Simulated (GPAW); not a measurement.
# Monolayer T-MgI2: surface electronic structure, part 2 of 3

Aim: the bands that angle-resolved photoemission would see on monolayer T-MgI2, and the vacuum level. Spin–orbit coupling is left out of the bands unless a step names it.

GPAW 26.7.0; DFT, PBEsol, PAW datasets of GPAW, plane waves, scalar-relativistic.

So far: The structure; Relaxation.

### 2. Relaxation (continued)

Relaxation path:

| step | energy less that of the first step (eV) | largest force (eV/Å) |
| --- | --- | --- |
| 1 | 0.0000 | 0.2588 |
| 2 | -0.0019 | 0.2461 |
| 3 | -0.0121 | 0.1025 |
| 4 | -0.0143 | 0.0004 |

The atoms that moved most (Å):

| atom | dx | dy | dz | length |
| --- | --- | --- | --- | --- |
| I1 | 0.000 | 0.000 | -0.054 | 0.054 |
| I3 | 0.000 | 0.000 | 0.054 | 0.054 |

The relaxed structure:

```xyz
3
Lattice="4.1400 0.0000 0.0000 -2.0700 3.5853 0.0000 0.0000 0.0000 18.4400" Properties=species:S:1:pos:R:3
I     0.0000    2.3902   10.8857
Mg    0.0000    0.0000    9.2200
I     2.0700    1.1951    7.5543
```

Numbers from this step:

```
free energy                                                         : -8.440 eV
Fermi energy                                                        : -0.9404 eV
gap on the k-mesh                                                   : 3.644 eV
ionisation potential, upper face                                    : 6.417 eV
upper vacuum level less the lowest empty level (Kohn–Sham affinity) : 2.773 eV
ionisation potential, lower face                                    : 6.417 eV
```

The relaxation ends 4.8 meV an atom lower, with a reported largest force of 3.5e-4 eV/Å.

### 3. Layer-resolved bands, DOS and potential

The main run: bands along the zone's path, the DOS and the planar potential.

Input file run.py:

```python
import json
import numpy as np
from ase import Atoms
from ase.parallel import paropen
from gpaw import GPAW, PW, FermiDirac, Mixer, MixerDif, setup_paths

setup_paths.insert(0, '.')
atoms = Atoms(['I', 'Mg', 'I'],
              cell=[[4.14, 0.0, 0.0], [-2.07, 3.585345, 0.0], [0.0, 0.0, 18.44]],
              scaled_positions=[[0.333333, 0.666667, 0.59033], [0.0, 0.0, 0.5], [0.666667, 0.333333, 0.40967]],
              pbc=(True, True, True))
params = dict(mode=PW(420),
              xc='PBEsol',
              kpts={'size': (6, 6, 1), 'gamma': True},
              occupations=FermiDirac(0.02),
              nbands=-8,
              maxiter=200,
              txt='gs.txt',
              mixer=Mixer(0.05, 8, 80))
atoms.calc = calc = GPAW(**params)
atoms.get_potential_energy()
ef = calc.get_fermi_level()
nk, ns = len(calc.get_ibz_k_points()), calc.get_number_of_spins()
out = dict(free=atoms.get_potential_energy(force_consistent=True), ef=ef, nel=calc.get_number_of_electrons(), cell=atoms.cell[:], frac=atoms.get_scaled_positions(wrap=False),
           eig=[[calc.get_eigenvalues(k, s) for k in range(nk)] for s in range(ns)], forces=atoms.get_forces(apply_constraint=False))
out['v'] = calc.get_electrostatic_potential().mean(axis=(0, 1))
out['site_potential'] = calc.get_atomic_electrostatic_potentials()
dos = calc.dos(shift_fermi_level=False)
e = ef + np.arange(-30, 12, 0.05)
out['e'], out['dos'] = e - ef, dos.raw_dos(e, width=0.12)
kpts = [[0.333333, 0.333333, 0.0], [0.316667, 0.316667, 0.0], [0.3, 0.3, 0.0], [0.283333, 0.283333, 0.0], ..., [0.35, 0.3, 0.0]]  # list cut here
bands = calc.fixed_density(kpts=kpts, symmetry='off', txt='bands.txt', convergence={'bands': -2})
out['band_e'] = [[bands.get_eigenvalues(k, s) for k in range(len(kpts))] for s in range(ns)]
bands.write('bands.gpw', mode='all')
with paropen('out.json', 'w') as f:
    json.dump(out, f, default=lambda a: a.tolist())
```

Run with:

```console
gpaw-setup -f PBEsol I > setup.log
gpaw-setup -f PBEsol Mg > setup.log
OMP_NUM_THREADS=1 mpirun -n 4 gpaw python run.py > run.log
```

Numbers of over 12 decimals in the logs are rounded to 6 here.

The program printed:

```text
__  _  _
 | _ |_)|_||  |
 |__||  | ||/\| - 26.7.0

units:  Angstrom and eV
cores:  4
OpenMP: True

Versions:

Paths:

Git-hashes:

OMP_NUM_THREADS: 1

Environment variables:
  GPAW_CPUPY:          False
  GPAW_DEBUG:          False
  GPAW_MPI_BACKEND:    cgpaw
  GPAW_MPI_OPTIONS:    None
  GPAW_NO_C_EXTENSION: False
  GPAW_NO_GPU_MPI:     False
  GPAW_TRACE:          False
  GPAW_USE_GPUS:       False

Input parameters:
  mode=PW(ecut=420.0),
  kpts=MonkhorstPack(size=(6, 6, 1), gamma=True),
  maxiter=200,
  mixer=Pulay(name='pulay', nmaxold=8, beta=0.05, weight=80, sigma=0.015, g_ss=None),
  nbands=-8,
  occupations=Occupations(name='fermi-dirac', width=0.02, fixmagmom=False),
  xc=XC(name='PBEsol')

Diagonalizing LCAO Hamiltonian
Converting LCAO to pw mode

         I

       Mg

             I

Atoms  # Å, Bohr magnetons
|   | symbol |         x |        y |         z |    initial magnetic moments |
|---|--------|-----------|----------|-----------|-----------------------------|
| 0 |      I | -0.000002 | 2.390231 | 10.885685 | ( 0.0000,  0.0000,  0.0000) |
| 1 |     Mg |  0.000000 | 0.000000 |  9.220000 | ( 0.0000,  0.0000,  0.0000) |
| 2 |      I |  2.070002 | 1.195114 |  7.554315 | ( 0.0000,  0.0000,  0.0000) |

Unit cell  # Å
| periodic |         x |        y |         z |   lengths |     angles |
|----------|-----------|----------|-----------|-----------|------------|
|      yes |  4.140000 | 0.000000 |  0.000000 |  4.140000 |  90.000000 |
|      yes | -2.070000 | 3.585345 |  0.000000 |  4.140000 |  90.000000 |
|      yes |  0.000000 | 0.000000 | 18.440000 | 18.440000 | 120.000001 |

Number of symmetries: 2
Symmetry operations  # r_c * U_cc + t_c -> r_c
|   | kind |            matrix            |
|---|------|------------------------------|
| 0 |  E   |  1, 0, 0,  0, 1, 0,  0, 0, 1 |
| 1 |  i   | -1, 0, 0,  0,-1, 0,  0, 0,-1 |

BZ-sampling:
  Number of BZ points: 36
  Number of IBZ points: 20

  Monkhorst-Pack size: [6, 6, 1]
  Monkhorst-Pack shift: [0.083333, 0.083333, 0.0]

K-points  # in reciprocal-cell coordinates
|     |                                coordinates |     weight |
|-----|--------------------------------------------|------------|
|   0 | (  0.00000000,   0.00000000,   0.00000000) | 0.02777778 |
|   1 | (  0.00000000,   0.16666667,   0.00000000) | 0.05555556 |
|   2 | (  0.00000000,   0.33333333,   0.00000000) | 0.05555556 |
|   3 | (  0.00000000,   0.50000000,   0.00000000) | 0.02777778 |
|   4 | (  0.16666667,  -0.33333333,   0.00000000) | 0.05555556 |
|   5 | (  0.16666667,  -0.16666667,   0.00000000) | 0.05555556 |
|   6 | (  0.16666667,   0.00000000,   0.00000000) | 0.05555556 |
|   7 | (  0.16666667,   0.16666667,   0.00000000) | 0.05555556 |
|   8 | (  0.16666667,   0.33333333,   0.00000000) | 0.05555556 |
|   9 | (  0.16666667,   0.50000000,   0.00000000) | 0.05555556 |
| ... |                                            |            |
|  19 | (  0.50000000,   0.50000000,   0.00000000) | 0.02777778 |

Plane wave coefficients: 5378
Cutoff: 420.0 eV

Spin-components: 1 (collinear spins)
Bands:           20
Projectors:      15
Spin-degeneracy: 2
Datatype:        complex128

  Storage: CPU
  Wave functions: 33_721_600 bytes (8_430_400 per core)
  Projectors: 37_093_760 bytes (9_273_440 per core)

Parallelization:
  kpt:    4
  domain: 1
  band:   1

Density:
  Valence electrons: 24.0
  Components: 1
  Grid points: [20 20 90]
  Charge: 0.0  # |e|

Potential:
  Grid points: [20 20 90]

species:
  I:
    name:    Iodine
    Z:       53.0
    valence: 7
    core:    46
    charge:  0.0  # [|e|]
    compensation charges:
      type: gauss
      rc: 0.37  # [Å]
      lmax: 2
    cutoffs:
      filter: 2.06  # [Å]
      core: 2.90  # [Å]
    projectors
    | kind |    occ | energy [eV] | rcut [Å] |
    |------|--------|-------------|----------|
    |   5s |  2.000 |     -17.423 |    1.164 |
    |   5p |  5.000 |      -7.100 |    1.164 |
    |    s |        |       9.788 |    1.164 |
    |    p |        |      20.112 |    1.164 |
    |    d |        |       0.000 |    1.164 |

    Using partial waves for I as LCAO basis

  Mg:
    name:    Magnesium
    Z:       12.0
    valence: 10
    core:    2
    charge:  0.0  # [|e|]
    compensation charges:
      type: gauss
      rc: 0.33  # [Å]
      lmax: 2
    cutoffs:
      filter: 1.86  # [Å]
      core: 0.54  # [Å]
    projectors
    | kind |    occ | energy [eV] | rcut [Å] |
    |------|--------|-------------|----------|
    |   2s |  2.000 |     -79.588 |    1.090 |
    |   3s |  2.000 |      -4.679 |    1.090 |
    |   2p |  6.000 |     -46.550 |    1.085 |
    |   3p |  0.000 |      -1.306 |    1.085 |
    |    d |        |       0.000 |    1.037 |

    Using partial waves for Mg as LCAO basis

Reference energy: -392357.685898  # eV

eigensolver:
  PPCG
  Converge bands: occupied
  niter=2

density mixing:
  Pulay-Mixer
  Linear mixing parameters: 0.05
  Old densities: 8
  Fourier metric: weight=80, sigma=0.015

occupation numbers:
  Fermi-Dirac:
    width: 0.0200  # eV

poisson solver:
  ecut: 3360.0  # eV

xc functional:
  name: PBEsol with 2 nearest neighbor stencil

Initialization done in: 1.978 s

convergence criteria:
- Maximum [total energy] change in last 3 cyles: 0.0005 eV / valence electron
- Maximum integral of absolute [dens]ity change: 0.0001 electrons / valence electron
- Maximum integral of absolute [eigenst]ate change: 4e-08 eV^2 / valence electron
maximum number of iterations: 200

SCF iterations
|iter     |     time |      energy | eigst |  dens |
|---------|----------|-------------|-------|-------|
|iter:   1|       0s |   -8.539659 | -0.42 |       |
|iter:   2|       0s |   -8.524269 | -1.89 | -1.39 |
|iter:   3|       0s |   -8.442857 | -1.99 | -1.42 |
|iter:   4|       1s |   -8.441405 | -2.65 | -1.69 |
|iter:   5|       1s |   -8.440191c| -2.84 | -1.81 |
|iter:   6|       2s |   -8.440129c| -3.47 | -2.15 |
|iter:   7|       2s |   -8.439695c| -3.85 | -2.60 |
|iter:   8|       2s |   -8.439703c| -4.41 | -3.22 |
|iter:   9|       3s |   -8.439697c| -4.87 | -3.48 |
|iter:  10|       3s |   -8.439697c| -5.30 | -3.99 |
|iter:  11|       4s |   -8.439697c| -5.69 | -4.12c|
|iter:  12|       4s |   -8.439697c| -6.07 | -4.84c|
|iter:  13|       4s |   -8.439697c| -6.41 | -4.82c|
|iter:  14|       5s |   -8.439697c| -6.79 | -5.49c|
|iter:  15|       5s |   -8.439697c| -7.16 | -5.75c|
|iter:  16|       6s |   -8.439697c| -7.63c| -6.04c|

Converged in 16 steps
SCF loop duration: 6.224 s (0.389 s/step)
Energy contributions relative to reference atoms: (reference = -392357.685898)

Energy contributions:
  Kinetic:          11.661073
  Coulomb:         -10.564239
  Zero:             -0.072483
  External:          0.000000
  Xc:               -9.464048
  Entropy:          -0.000000
  Spinorbit:         0.000000
  ----------------------------
  Free energy:      -8.439697
  Extrapolated:     -8.439697

dipole moment: (-2.971751, -5.147223, 0.000162)  # |e|*Ang

Fermi level: -0.893
Eigenvalues  # (at kpt = [0.000, 0.000, 0.000])
| band index |      eig [eV] | occ [0-2] |
|------------|---------------|-----------|
|          0 |       -78.035 |     2.000 |
|        ... |               |           |
|          4 |       -15.099 |     2.000 |
|          5 |       -14.552 |     2.000 |
|          6 |        -6.226 |     2.000 |
|          7 |        -3.854 |     2.000 |
|          8 |        -3.457 |     2.000 |
|          9 |        -3.457 |     2.000 |
|         10 |        -3.170 |     2.000 |
|         11 |        -3.170 |     2.000 |
|         12 |         0.906 |     0.000 |
|         13 |         1.672 |     0.000 |
|         14 |         2.892 |     0.000 |
|         15 |         3.003 |     0.000 |
|         16 |         3.581 |     0.000 |
|         17 |         3.581 |     0.000 |
|         18 |         3.872 |     0.000 |
|         19 |         5.159 |     0.000 |

Gap: 3.644 eV
Transition (v -> c):
  (s=0, k=0, n=11, [0.00, 0.00, 0.00]) -> (s=0, k=3, n=12, [0.00, 0.50, 0.00])
Direct/indirect transitions are different
Direct gap: 4.076 eV
Transition at: (s=0, k=0, n=11, [0.00, 0.00, 0.00])

Forces  # eV/Ang
|        x |        y |        z |
|----------|----------|----------|
|  0.00000 | -0.00000 | -0.00081 |  # I    0
|  0.00000 |  0.00000 |  0.00000 |  # Mg   1
| -0.00000 |  0.00000 |  0.00081 |  # I    2

Force computation time: 0.047  # s
```

Run time: 21 s. Hardware: 4 MPI ranks of AMD EPYC 9R14 (Zen 4), shared host; 83 s of CPU time.

Numbers from this step:

```
Fermi energy : -0.8926 eV
```

A(k,E), total over k along the path and E. Zero: valence-band maximum.

Ten even steps from '0' (0.01 eV⁻¹) to '9' (5.53 eV⁻¹), each cell a mean:
```
433233323345554333312222234544
122223566555555543322100035211
000000012320001222223455420000
000012222112222121000000000000
222210000122122101210000001222
000000000000110000002222220000
000000000000000000000000000000
000000000000000000000000000000
000000000000000000000000000000
000000000000000000000000000000
000000000000000000000000000000
000000000000000000000000000000
000001123569997433322111000000
543335665674346775544445555555
012442124300000233333455542110
233223431000000012111100023332
554332100000000000221000000355
222222222222222222222222222222
111100000000000000001222222211
000000000000000000000000000000
000000000000000000000000000000
000000000000000000000000000000
```
Columns: k along the path (Å⁻¹) from 0 to 2.39; rows upwards: E (eV) from -5.42 to 6.87.

A(k,E), top over k along the path and E. Zero: valence-band maximum.

Ten even steps from '0' (0.00 eV⁻¹) to '9' (2.04 eV⁻¹), each cell a mean:
```
322222211122322122212222233433
112223455444444432222100023111
000000001210001222222344420000
000001111112221111000000000000
111100000121112101110000001111
000000000000100000001111110000
000000000000000000000000000000
000000000000000000000000000000
000000000000000000000000000000
000000000000000000000000000000
000000000000000000000000000000
000000000000000000000000000000
000001123569997433322111000000
443334665664346765444444454444
012442124200000223333444432100
233222331000000012111100013332
444322100000000000121000000244
222222211111111111222222222212
011000000000000000001222222111
000000000000000000000000000000
000000000000000000000000000000
000000000000000000000000000000
```
Columns: k along the path (Å⁻¹) from 0 to 2.39; rows upwards: E (eV) from -5.42 to 6.87.

A(k,E), middle over k along the path and E. Zero: valence-band maximum.

Ten even steps from '_' (0.00 eV⁻¹) to '@' (0.98 eV⁻¹), each cell a mean:
```
**++========--::..::++%%@@@@**::::........::::::::--++##****
::--========++**++==--......::----------::..______--**--::::
______________..::::..______..::::::::::--==++++++::________
______..::--==----..............::..________________________
======--::..______..::......::..__::--::____________--======
________________________..____________..--==----====..______
____________________________________________________________
____________________________________________________________
____________________________________________________________
____________________________________________________________
____________________________________________________________
____________________________________________________________
________________....::------::..____________________________
----::....::::::::::--::::::------::::::::::::::::::::::----
____........__..::..__________..........::------==--..______
____..::::::::::__________________..____..________..::::..__
====--::::....______________________..::..____________::====
::::::::::------==================------::::::::..::::::::::
........________________________________..::::::::::::::....
____________________________________________________________
____________________________________________________________
____________________________________________________________
```
Columns: k along the path (Å⁻¹) from 0 to 2.39; rows upwards: E (eV) from -5.42 to 6.87.

(Continued in part 3 of 3.)

[Logs are printed without paths, hosts, clocks, repeated set-up lines and the standing remarks that a program may print on its own settings, such as how far it seeks lower states.]

[Hosts, paths, dates, database ids (printed as entryN), source tags and the programs' standing remarks are cut or masked in the printed files.]

[Maps of the electrostatic potential energy from the unnamed code leave out the sawtooth potential of an applied field or a dipole correction, so their vacuum need not be flat; work functions include it.]
